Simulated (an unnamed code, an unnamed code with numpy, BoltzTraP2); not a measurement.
## MgO (Periclase): Seebeck coefficient, 300 K against p-type doping, fitted and tested on a withheld row

The database entry behind the starting cell differs from later determinations by our own check (about 0.1 % long), so it need not match the best structure at ambient conditions.

System: MgO (Periclase), 1 Mg and 1 O in the cell, space group Fm-3m. Cell as run: a = 2.982, b = 2.982, c = 2.982 Å, angles 60.0, 60.0, 60.0°, 2 atoms. From the study “Carriers in MgO (Periclase)”.

Method: DFT PBEsol, scalar-relativistic, plane waves, PAW (unnamed code). Settings shared by all rows: cutoff 420 eV, Gaussian occupations. Semilocal functionals usually give gaps that are too small, and light masses that are too light along with them. Without spin–orbit coupling the valence top is threefold; the coupling would split off one band and change the heavy-hole masses.

Boltzmann transport in rigid bands with a constant relaxation time, without phonon drag. Mean of the diagonal.

Computed values, one withheld:

```tsv
p-type doping (cm⁻³)	Seebeck coefficient, 300 K (μV/K)
1.000e17	906.3
1.000e18	707.9
3.000e18	613.3
1.000e19	509.7
3.000e19	?
1.000e20	313.3
3.000e20	223.2
1.000e21	134.3
```

**Question.** Fit the rows given and predict the Seebeck coefficient, 300 K at p-type doping = 3.000e19 cm⁻³.

**Law.** For a non-degenerate semiconductor the Seebeck coefficient moves by (k/e) ln 10 = 198 μV/K for each decade of carriers, a straight line in log10 n. Only rows with |S| over 200 μV/K (a picked bound, near the onset of degeneracy) and past any maximum of |S| are used. In symbols, S = c0 + c1 log10 n, with Seebeck coefficient, 300 K in μV/K.

**Fit.** Least squares on 6 rows: the means are 18.8257 for log10 n and 545.617 for the value; the sums about the means are Sxx = 8.27271 and Sxy = -1627.57. So c1 = Sxy/Sxx = -196.74 and c0 = 545.617 − c1 × 18.8257 = 4249.38.

```tsv
p-type doping (cm⁻³)	log10 n	computed	fit	computed − fit
1.000e17	17	906.3	904.80	1.50
1.000e18	18	707.9	708.06	-0.16
3.000e18	18.477	613.3	614.22	-0.92
1.000e19	19	509.7	511.32	-1.62
1.000e20	20	313.3	314.58	-1.28
3.000e20	20.477	223.2	220.74	2.46
```

The slope is -197 μV/K a decade, 99 % of the non-degenerate 198.

**Prediction.** At p-type doping = 3.000e19 cm⁻³, log10 n = 19.477, so the law predicts 417.48 μV/K. The computed value is 415.5 μV/K, 1.98 below the prediction (0.5 % of it). The row lies between fitted rows, so this is an interpolation. The miss is 1.3 times the rms residual of the fit, 1.50.

Wall times in the study that this comes from, which may hold more runs than are used here (unnamed code, PBEsol, MgO, 2 atoms, cutoff 420 eV), all on 4 threads of Arm Neoverse V2, shared host:

| run | k-mesh | dense mesh | wall time |
| --- | --- | --- | --- |
| SCF | 8×8×8 | – | 0.75 s |
| SCF | 10×10×10 | – | 0.38 s |
| SCF, dense-mesh levels and bands, from a saved state | 10×10×10 | 24×24×24 | 1.3 s |
| SCF and states at listed k-points, from a saved state | 10×10×10 | – | 0.62 s |

[Launcher and loader lines and one remark on files are left out of these logs.]

[Logs are printed without paths, hosts, clocks, repeated set-up lines and the standing remarks that a program may print on its own settings, such as how far it seeks lower states.]

[Hosts, paths, dates, database ids (printed as entryN), source tags and the programs' standing remarks are cut or masked in the printed files.]
